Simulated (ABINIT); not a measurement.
**In2S3 (R-3c): a self-consistent loop beyond G0W0, cycle by cycle**

Wanted: G0W0 and self-consistent gaps of In2S3 (R-3c), with the cost of the cycles.

Main program and level: ABINIT 10.8.3; PBEsol and many-body steps on it, plane waves.

## 1. Set-up

Symmetry: R-3c, No. 167, trigonal system. Conventional cell: a = 6.561 Å, b = 6.561 Å, c = 17.570 Å, α = 90.00°, β = 90.00°, γ = 120.00°. In has 6 S at 2.51 to 2.75 Å nearest. Nearest to S lie 4 In at 2.51 to 2.75 Å. Farther neighbours and most contacts between anions are not listed.

Structure file:

```cif
data_structure
_symmetry_space_group_name_H-M 'P 1'
_symmetry_Int_Tables_number 1
_cell_length_a 6.9749
_cell_length_b 6.9749
_cell_length_c 6.9749
_cell_angle_alpha 56.111
_cell_angle_beta 56.111
_cell_angle_gamma 56.111
_cell_volume 218.33
loop_
_atom_site_label
_atom_site_type_symbol
_atom_site_fract_x
_atom_site_fract_y
_atom_site_fract_z
_atom_site_occupancy
In1 In 0.35500 0.35500 0.35500 1
In2 In 0.14500 0.14500 0.14500 1
In3 In 0.64500 0.64500 0.64500 1
In4 In 0.85500 0.85500 0.85500 1
S5 S 0.56000 0.94000 0.25000 1
S6 S 0.25000 0.56000 0.94000 1
S7 S 0.94000 0.25000 0.56000 1
S8 S 0.44000 0.06000 0.75000 1
S9 S 0.75000 0.44000 0.06000 1
S10 S 0.06000 0.75000 0.44000 1
```

The cell and positions come from the Crystallography Open Database and are kept as given unless a step says otherwise.

## 2. Empty states on the mesh, 2×2×2 mesh, 203 bands

This step: ABINIT 10.8.3; DFT, PBEsol, plane waves, norm-conserving pseudopotentials.

The sums over transitions need many empty states on a uniform mesh; this step solves for them.

The input, run.abi:

```
acell 3*1.0 Angstrom
rprim 
  3.280500000020 1.893997558088 5.856666666700
  -3.280500000020 1.893997558088 5.856666666700
  0.000000000000 -3.787995116177 5.856666666700
ntypat 2
znucl 49 16
natom 10
typat 1 1 1 1 2 2 2 2 2 2
xred 
  0.355000000000 0.355000000000 0.355000000000
  0.145000000000 0.145000000000 0.145000000000
  0.645000000000 0.645000000000 0.645000000000
  0.855000000000 0.855000000000 0.855000000000
  0.560000000000 0.940000000000 0.250000000000
  0.250000000000 0.560000000000 0.940000000000
  0.940000000000 0.250000000000 0.560000000000
  0.440000000000 0.060000000000 0.750000000000
  0.750000000000 0.440000000000 0.060000000000
  0.060000000000 0.750000000000 0.440000000000
pp_dirpath "pseudos"
pseudos "In.upf, S.upf"
ecut 33
ngkpt 2 2 2
nshiftk 1
shiftk 0 0 0
kptopt 1
chksymbreak 0
iscf -2
irdden 1
istwfk *1
nband 203
nbdbuf 18
tolwfr 1e-09
nstep 60
prtvol 0
indata_prefix "in"
outdata_prefix "out"
tmpdata_prefix "tmp"
```

Run with:

```
OMP_NUM_THREADS=2 mpirun -n 4 abinit run.abi > log
```

Numbers of over 12 decimals in the logs are rounded to 6 here.

What it wrote:

```text
.Version 10.8.3 of ABINIT. v10.8.2 released Aug 2026.

 Symmetries : space group R-3 c (#167); Bravais hR (rhombohedral)
[... echo of the input left out ...]
== DATASET  1 ==================================================================
-   mpi_nproc: 4, omp_nthreads: 2 (-1 if OMP is not activated)

--- !DatasetInfo
iteration_state: {dtset: 1, }
dimensions: {natom: 10, nkpt: 4, mband: 203, nsppol: 1, nspinor: 1, nspden: 1, mpw: 13350, }
cutoff_energies: {ecut:  33.0, pawecutdg:  -1.0, }
[...]
1.40949    1.43801    1.43801    1.44589    1.46342    1.46377    1.46377    1.46592
   1.47861    1.47861    1.49395    1.49940    1.49941    1.51363    1.51388    1.51414
   1.52832    1.53033    1.54386
 prteigrs : prtvol=0 or 1, do not print more k-points.

== END DATASET(S) ==============================================================
================================================================================

 -outvars: echo values of variables after computation  --------
            nband         203
             nkpt           4
          spgroup         167
 [... the other variables as echoed above ...]

 Calculation completed.
```

Run time: 3.1 min. Hardware: 4 MPI ranks of Arm Neoverse N1, shared host; peak memory 0.59 GiB.

This step gave:

| Quantity | Value |
| --- | --- |
| gap | 0.6218 eV |
| k of the valence top | 0.5, 0, 0 |
| k of the conduction bottom | 0, 0, 0 |
| least direct gap | 0.6974 eV |
| k points computed | 4 |
| lowest point of the top converged band, above the valence top | 33.75 eV |

On this mesh the gap is 0.622 eV.

The density comes from a self-consistent run that is not shown.

## 3. Screening, 2×2×2 mesh, 185 bands, screening to 87.1 eV

The RPA dielectric matrix is built and inverted for each q.

This step: RPA screening on PBEsol, plane waves, norm-conserving pseudopotentials.

run.abi, as its differences from that of step 2:

```diff
@@ -28,10 +28,11 @@
 chksymbreak 0
-iscf -2
-irdden 1
 istwfk *1
-nband 203
-nbdbuf 18
-tolwfr 1e-09
-nstep 60
-prtvol 0
+occopt 1
+irdwfk 1
+optdriver 3
+nband 185
+ecuteps 3.2
+inclvkb 2
+awtr 1
+symchi 1
 indata_prefix "in"
```

Run with:

```
OMP_NUM_THREADS=1 mpirun -n 8 abinit run.abi > log
```

What it wrote:

```text
.Version 10.8.3 of ABINIT. v10.8.2 released Aug 2026.

 Symmetries : space group R-3 c (#167); Bravais hR (rhombohedral)
[... echo of the input left out ...]
== DATASET  1 ==================================================================
-   mpi_nproc: 8, omp_nthreads: 1 (-1 if OMP is not activated)

--- !DatasetInfo
iteration_state: {dtset: 1, }
dimensions: {natom: 10, nkpt: 4, mband: 185, nsppol: 1, nspinor: 1, nspden: 1, mpw: 13350, }
cutoff_energies: {ecut:  33.0, pawecutdg:  -1.0, }
electrons: {nelect:   1.20000000E+02, charge:   0.00000000E+00, occopt:   1.00000000E+00, tsmear:   1.00000000E-02, }

 SCREENING: Calculation of the susceptibility and dielectric matrices

 Based on a program developped by R.W. Godby, V. Olevano, G. Onida, and L. Reining.
 Incorporated in ABINIT by V. Olevano, G.-M. Rignanese, and M. Torrent.
.Using double precision arithmetic ; gwpc =  8

[... cell and pseudopotentials left out ...]
--------------------------------------------------------------------------------

 ==== K-mesh for the wavefunctions ====
 Number of points in the irreducible wedge :     4
[... list of points left out ...]
 Together with 12 symmetry operations and time-reversal symmetry
 yields     8 points in the full Brillouin Zone.

 ==== Q-mesh for the screening function ====
 Number of points in the irreducible wedge :     4
[... list of points left out ...]
 Together with 12 symmetry operations and time-reversal symmetry
 yields     8 points in the full Brillouin Zone.

 setmesh: FFT mesh size selected  =    48x   48x   48
          total number of points  =       110592

 vcoul_init : cutoff-mode = AUXILIARY_FUNCTION
 q-points for optical limit:   1
     1)      0.000010    0.000020    0.000030

- screening: taking advantage of time-reversal symmetry
- Maximum band index for partially occupied states nbvw = 60
- Remaining bands to be divided among processors   nbcw = 125
- Number of bands treated by each node ~15

 Number of electrons calculated from density =  120.0000; Expected =  120.0000
 average of density, n =  0.081445
 r_s =    1.4311
 omega_plasma =   27.5288 [eV]

 calculating chi0 at frequencies [eV] :
  1    0.000000E+00    0.000000E+00
  2    0.000000E+00    2.752880E+01

--------------------------------------------------------------------------------
  q-point number  1        q = ( 0.000000, 0.000000, 0.000000) [r.l.u.]
--------------------------------------------------------------------------------
[... chi0 elements left out ...]
 For q-point:  0.000010 0.000020 0.000030
  dielectric constant =  41.3187
  dielectric constant without local fields =  43.5633

  Average fulfillment of the sum rule on Im[epsilon] for q-point    1 :     38.35  [%]
[... wings left out ...]
  q-point number  2        q = ( 0.500000, 0.000000, 0.000000) [r.l.u.]
--------------------------------------------------------------------------------
[... chi0 elements left out ...]
  Average fulfillment of the sum rule on Im[epsilon] for q-point    2 :     42.15  [%]

 [... 2 further q-points ...]
```

It took 4 min on 8 MPI ranks; peak memory 6.4 GiB; 32 min of CPU time.

Numbers from this step:

* ε∞ with local fields, on this mesh, along the program's q direction: 41.32
* the same without local fields: 43.56
* plasma frequency: 27.53 eV
* plane waves in the screening matrix: 405

Local fields lower ε∞ by 5 %. On a Γ-centred mesh this coarse the value itself is usually too large, while a short band sum pulls it down.

## 4. G0W0

The self-energy is evaluated for the states that the input lists, and the levels follow from it, in one-shot runs by the linearised quasiparticle equation.

This step: G0W0 on PBEsol, plane waves, norm-conserving pseudopotentials.

run.abi, as its differences from that of step 3:

```diff
@@ -31,8 +31,17 @@
 irdwfk 1
-optdriver 3
+optdriver 4
 nband 185
+gwcalctyp 0
+ecutsigx 33
+symsigma 1
+nkptgw 2
+kptgw 
+  0.5000000000 0.0000000000 0.0000000000
+  0.0000000000 0.0000000000 0.0000000000
+bdgw 
+  59 62
+  59 62
 ecuteps 3.2
-inclvkb 2
-awtr 1
-symchi 1
+irdscr 1
+ppmodel 1
 indata_prefix "in"
```

What it wrote:

```text
.Version 10.8.3 of ABINIT. v10.8.2 released Aug 2026.

 Symmetries : space group R-3 c (#167); Bravais hR (rhombohedral)
[... echo of the input left out ...]
== DATASET  1 ==================================================================
-   mpi_nproc: 8, omp_nthreads: 1 (-1 if OMP is not activated)

--- !DatasetInfo
iteration_state: {dtset: 1, }
dimensions: {natom: 10, nkpt: 4, mband: 185, nsppol: 1, nspinor: 1, nspden: 1, mpw: 13350, }
cutoff_energies: {ecut:  33.0, pawecutdg:  -1.0, }
electrons: {nelect:   1.20000000E+02, charge:   0.00000000E+00, occopt:   1.00000000E+00, tsmear:   1.00000000E-02, }

 SIGMA: Calculation of the GW corrections

 Based on a program developped by R.W. Godby, V. Olevano, G. Onida, and L. Reining.
 Incorporated in ABINIT by V. Olevano, G.-M. Rignanese, and M. Torrent.
.Using double precision arithmetic ; gwpc =  8

[... cell and pseudopotentials left out ...]
--------------------------------------------------------------------------------

 ==== K-mesh for the wavefunctions ====
 Number of points in the irreducible wedge :     4
[... list of points left out ...]
 Together with 12 symmetry operations and time-reversal symmetry
 yields     8 points in the full Brillouin Zone.

 ==== Q-mesh for screening function ====
 Number of points in the irreducible wedge :     4
[... list of points left out ...]
 Together with 12 symmetry operations and time-reversal symmetry
 yields     8 points in the full Brillouin Zone.

 vcoul_init : cutoff-mode = AUXILIARY_FUNCTION
 q-points for optical limit:   1
     1)      0.000010    0.000020    0.000030
 setmesh: FFT mesh size selected  =    72x   72x   72
          total number of points  =       373248

 Number of electrons calculated from density =  120.0000; Expected =  120.0000
 average of density, n =  0.081445
 r_s =    1.4311
 omega_plasma =   27.5288 [eV]

 === KS Band Gaps ===
  >>>> For spin  1
   Minimum direct gap =   0.6976 [eV], located at k-point      :   0.0000  0.0000  0.0000
   Fundamental gap    =   0.6219 [eV], Top of valence bands at :   0.5000  0.0000  0.0000
                                       Bottom of conduction at :   0.0000  0.0000  0.0000
 SIGMA fundamental parameters:
 PLASMON POLE MODEL  1
 number of plane-waves for SigmaX                13277
 number of plane-waves for SigmaC and W            405
 number of plane-waves for wavefunctions         13277
 number of bands                                   185
 number of independent spin polarizations            1
 number of spinorial components                      1
 number of k-points in IBZ                           4
 number of q-points in IBZ                           4
 number of symmetry operations                      12
 number of k-points in BZ                            8
 number of q-points in BZ                            8
 number of frequencies for dSigma/dE                 9
 frequency step for dSigma/dE [eV]                0.25
 number of omega for Sigma on real axis              0
 max omega for Sigma on real axis  [eV]           0.00
 zcut for avoiding poles [eV]                     0.10

 EPSILON^-1 parameters (SCR file):
 dimension of the eps^-1 matrix on file            405
 dimension of the eps^-1 matrix used               405
 number of plane-waves for wavefunctions         13277
 number of bands                                   185
 number of q-points in IBZ                           4
 number of frequencies                               2
 number of real frequencies                          1
 number of imag frequencies                          1

 matrix elements of self-energy operator (all in [eV])

 Perturbative Calculation

--- !SelfEnergy_ee
iteration_state: {dtset: 1, }
kpoint     : [   0.500,    0.000,    0.000, ]
spin       : 1
KS_gap     :    2.403
QP_gap     :    3.222
Delta_QP_KS:    0.819
data: !SigmaeeData |
     Band     E0 <VxcDFT>   SigX SigC(E0)      Z dSigC/dE  Sig(E)    E-E0       E
       59   4.609 -13.432 -15.824   2.540   0.774  -0.292 -13.318   0.114   4.723
       60   4.609 -13.432 -15.824   2.540   0.774  -0.292 -13.318   0.114   4.723
       61   7.012 -12.716  -8.745  -2.804   0.799  -0.251 -11.783   0.933   7.945
       62   7.012 -12.716  -8.745  -2.804   0.799  -0.251 -11.783   0.933   7.945

--- !SelfEnergy_ee
iteration_state: {dtset: 1, }
kpoint     : [   0.000,    0.000,    0.000, ]
spin       : 1
KS_gap     :    0.698
QP_gap     :    1.720
Delta_QP_KS:    1.023
data: !SigmaeeData |
     Band     E0 <VxcDFT>   SigX SigC(E0)      Z dSigC/dE  Sig(E)    E-E0       E
       59   4.533 -13.218 -15.668   2.582   0.773  -0.294 -13.116   0.102   4.636
       60   4.533 -13.218 -15.668   2.582   0.773  -0.294 -13.116   0.102   4.636
       61   5.231 -13.694  -9.497  -2.797   0.804  -0.244 -12.569   1.125   6.356
       62   6.999 -12.982  -9.267  -2.592   0.793  -0.261 -12.091   0.890   7.889

== END DATASET(S) ==============================================================
================================================================================

 -outvars: echo values of variables after computation  --------
           etotal      0.0000000000E+00
            nband         185
             nkpt           4
          spgroup         167
 [... the other variables as echoed above ...]

 Calculation completed.
```

Elapsed: 26 s, on 8 MPI ranks; peak memory 3.5 GiB; 3.5 min of CPU time.

Numbers from this step:

| Item | Value |
| --- | --- |
| G0W0 gap on the points computed | 1.633 eV |
| starting gap on the mesh | 0.6218 eV |
| k of the valence top | 0.5, 0, 0 |
| k of the conduction bottom | 0, 0, 0 |
| Z at the valence top | 0.774 |
| Z at the conduction bottom | 0.804 |
| least direct G0W0 gap on the computed points | 1.720 eV |

The gap on the mesh goes from 0.62 eV to 1.63 eV, a correction of +1.01 eV.

## 5. QSGW, cycle 1

This step: QSGW on PBEsol, plane waves, norm-conserving pseudopotentials.

run.abi, as its differences from that of step 4:

```diff
@@ -33,12 +33,16 @@
 nband 185
-gwcalctyp 0
+gwcalctyp 28
 ecutsigx 33
-symsigma 1
-nkptgw 2
+symsigma 0
+nkptgw 4
 kptgw 
+  0.0000000000 0.0000000000 0.0000000000
   0.5000000000 0.0000000000 0.0000000000
-  0.0000000000 0.0000000000 0.0000000000
+  0.5000000000 0.5000000000 0.0000000000
+  0.5000000000 0.5000000000 0.5000000000
 bdgw 
-  59 62
-  59 62
+  43 70
+  43 70
+  43 70
+  43 70
 ecuteps 3.2
@@ -46,2 +50,3 @@
 ppmodel 1
+rhoqpmix 0.3
 indata_prefix "in"
```

What it wrote:

```text
.Version 10.8.3 of ABINIT. v10.8.2 released Aug 2026.

 Symmetries : space group R-3 c (#167); Bravais hR (rhombohedral)
[... echo of the input left out ...]
== DATASET  1 ==================================================================
-   mpi_nproc: 8, omp_nthreads: 1 (-1 if OMP is not activated)

--- !DatasetInfo
iteration_state: {dtset: 1, }
dimensions: {natom: 10, nkpt: 4, mband: 185, nsppol: 1, nspinor: 1, nspden: 1, mpw: 13350, }
cutoff_energies: {ecut:  33.0, pawecutdg:  -1.0, }
electrons: {nelect:   1.20000000E+02, charge:   0.00000000E+00, occopt:   1.00000000E+00, tsmear:   1.00000000E-02, }

 SIGMA: Calculation of the GW corrections

 Based on a program developped by R.W. Godby, V. Olevano, G. Onida, and L. Reining.
 Incorporated in ABINIT by V. Olevano, G.-M. Rignanese, and M. Torrent.
.Using double precision arithmetic ; gwpc =  8

[... cell and pseudopotentials left out ...]
--------------------------------------------------------------------------------

 ==== K-mesh for the wavefunctions ====
 Number of points in the irreducible wedge :     4
[... list of points left out ...]
 Together with 12 symmetry operations and time-reversal symmetry
 yields     8 points in the full Brillouin Zone.

 ==== Q-mesh for screening function ====
 Number of points in the irreducible wedge :     4
[... list of points left out ...]
 Together with 12 symmetry operations and time-reversal symmetry
 yields     8 points in the full Brillouin Zone.

 vcoul_init : cutoff-mode = AUXILIARY_FUNCTION
 q-points for optical limit:   1
     1)      0.000010    0.000020    0.000030
 setmesh: FFT mesh size selected  =    72x   72x   72
          total number of points  =       373248

 Number of electrons calculated from density =  120.0000; Expected =  120.0000
[...]
--- !SelfEnergy_ee
iteration_state: {dtset: 1, }
kpoint     : [   0.500,    0.500,    0.000, ]
spin       : 1
KS_gap     :    2.759
QP_gap     :    3.827
Delta_QP_KS:    1.068
data: !SigmaeeData |
     Band     E_DFT   <VxcDFT>   E(N-1)  <Hhartree>   SigX  SigC[E(N-1)]    Z     dSigC/dE  Sig[E(N)]  DeltaE  E(N)_pert E(N)_diago
[...]
--- !SelfEnergy_ee
iteration_state: {dtset: 1, }
kpoint     : [   0.500,    0.500,    0.500, ]
spin       : 1
KS_gap     :    2.360
QP_gap     :    3.440
Delta_QP_KS:    1.080
data: !SigmaeeData |
     Band     E_DFT   <VxcDFT>   E(N-1)  <Hhartree>   SigX  SigC[E(N-1)]    Z     dSigC/dE  Sig[E(N)]  DeltaE  E(N)_pert E(N)_diago
[...]
69    10.860   -12.082    10.860    22.942    -6.936    -3.769     1.000     0.000   -10.705     1.376    12.236    12.238
       70    10.860   -12.082    10.860    22.942    -6.936    -3.769     1.000     0.000   -10.706     1.376    12.236    12.239

 New Fermi energy :        2.091027E-01 Ha ,    5.689973E+00 eV

 === QP Band Gaps ===
  >>>> For spin  1
   Minimum direct gap =   1.9589 [eV], located at k-point      :   0.0000  0.0000  0.0000
   Fundamental gap    =   1.8711 [eV], Top of valence bands at :   0.5000  0.0000  0.0000
                                       Bottom of conduction at :   0.0000  0.0000  0.0000

 writing QP data on file : out_QPS

 Convergence of QP corrections
 >>>>> For spin  1 <<<<<
.  kptgw no:  1; Maximum DeltaE = (   0.000   0.000) for band index: 24
.  kptgw no:  2; Maximum DeltaE = (  -0.109   0.001) for band index: 21
.  kptgw no:  3; Maximum DeltaE = (   0.003   0.001) for band index: 22
.  kptgw no:  4; Maximum DeltaE = (   0.040   0.000) for band index: 27

== END DATASET(S) ==============================================================
================================================================================

 -outvars: echo values of variables after computation  --------
           etotal      0.0000000000E+00
            nband         185
             nkpt           4
          spgroup         167
 [... the other variables as echoed above ...]

 Calculation completed.
```

Run time: 5.3 min. Hardware: 8 MPI ranks; peak memory 9.1 GiB; 42 min of CPU time.

Numbers from this step:

| Property | Result |
| --- | --- |
| quasiparticle gap on the mesh | 1.872 eV |
| gap of the density functional on the mesh | 0.6218 eV |
| k of the valence top | 0.5, 0, 0 |
| k of the conduction bottom | 0, 0, 0 |
| Z at the valence top | 1 |
| Z at the conduction bottom | 1 |
| least direct quasiparticle gap on the computed points | 1.959 eV |

Against G0W0 in ABINIT (2×2×2 mesh, 185 bands, screening to 87.1 eV, Godby-Needs plasmon pole), the gap moves by +0.239 eV.

(Continued in part 2 of 4.)

[Paths, hosts, dates, memory and timing lines, banners, echoed tables and standing remarks are left out of the program output.]

[Logs are printed without paths, hosts, clocks, repeated set-up lines and the standing remarks that a program may print on its own settings, such as how far it seeks lower states.]

[Runs of the session that timed out or met a known fault of the program may be left out.]

[Hosts, paths, dates, database ids (printed as entryN), source tags and the programs' standing remarks are cut or masked in the printed files.]

[G0W0 gaps are taken among the corrected bands and points alone; a level outside them can change the order at an edge.]

[Where the unnamed code stands beside ABINIT at settings called matched, ABINIT's density can come from a denser mesh and the files from another edition; pairs whose starting gaps differed by over 0.03 eV were left out, so agreement reads better than it is.]
